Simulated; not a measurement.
# C (Fd-3m, 2 atoms in the cell): energy less the reference against volume, fitted and tested on a withheld row

System: C (Fd-3m, 2 atoms in the cell), 2 C in the cell. From the study “C (Fd-3m, 2 atoms in the cell): zone-centre modes under pressure”.

Method: DFT LDA, scalar-relativistic, plane waves, PAW; PAW set soft_1. Settings shared by all rows: cutoff 420 eV. The PAW files were made for PBE; the program adapts parts of them to the functional of the run, but their partial waves stay those of PBE, an approximation that was not tested in this session. Only the zone centre was solved, so an instability at another wavevector cannot show here.

Each row is one cell with its response, relaxed at fixed volume as far as symmetry leaves anything free; energies are extrapolated to zero smearing, and E0 is that at rest; shape and atoms are relaxed in each cell where symmetry leaves them free.

The table, with one value held back:

```
volume (Å³/atom)  energy less the reference (meV/atom)
          4.9547                                 94.41
          5.0648                                 58.41
          5.1749                                 31.80
           5.285                                 13.68
          5.3951                                  3.31
          5.4502                                  0.79
          5.5052                                  0.00
          5.6153                                  3.09
          5.7254                                 12.07
          5.8355                                     ?
```

Fit the rows given and predict the energy less the reference at volume = 5.8355 Å³/atom.

**Law.** Energy against volume follows the Birch–Murnaghan form, which is a polynomial in the Eulerian strain: third order, a cubic in t = (V/5.4502)^(−2/3) − 1. In symbols, E = c0 + c1 t + c2 t² + c3 t³, with energy less the reference in meV/atom.

**Fit.** Least squares on 9 rows gives c0 = 0.80419, c1 = 244.141, c2 = 18241.2 and c3 = -3288.99.

```csv
volume (Å³/atom),t,computed,fit,computed − fit
4.9547,0.065606,94.41,94.406,0.004
5.0648,0.050107,58.41,58.421,-0.011
5.1749,0.035159,31.80,31.794,0.006
5.285,0.020732,13.68,13.677,0.003
5.3951,0.0067971,3.31,3.305,0.005
5.4502,0,0.79,0.804,-0.014
5.5052,-0.0066715,0.00,-0.012,0.012
5.6153,-0.019699,3.09,3.098,-0.008
5.7254,-0.032307,12.07,12.066,0.004
```

The slope vanishes at t = -0.00668, so the minimum lies at V = 5.4502 × (1 + t)^(−3/2) = 5.505 Å³/atom. There B = V d²E/dV² = (4/9)(1 + t)² (d²E/dt²) / V = 467 GPa.

**Prediction.** At volume = 5.8355 Å³/atom, t = -0.044517, so the law predicts 26.376 meV/atom. The computed value is 26.42 meV/atom, 0.044 above the prediction. The row lies beyond the fitted rows, so this is an extrapolation. The miss is 5.2 times the rms residual of the fit, 0.008.

Wall times in the study that this comes from, which may hold more runs than are used here (LDA, C, 2 atoms, cutoff 420 eV), all on 4 threads of AMD EPYC 7B13 (Zen 3), shared host:

| run | k-mesh | runs | wall time |
| --- | --- | --- | --- |
| cell relaxation | 10×10×10 | 1 | 0.67 s |
| cell relaxation | 12×12×12 | 2 | 0.48 to 0.58 s each |
| DFPT phonons and Raman tensors | 12×12×12 | 1 | 21 s |
| SCF | 12×12×12 | 9 | 0.25 to 0.27 s each |
| DFPT phonons | 12×12×12 | 9 | 4.7 to 5.1 s each |

[Logs are printed without paths, hosts, clocks, repeated set-up lines and the standing remarks that a program may print on its own settings, such as how far it seeks lower states.]

[Hosts, paths, dates, database ids (printed as entryN), source tags and the programs' standing remarks are cut or masked in the printed files.]
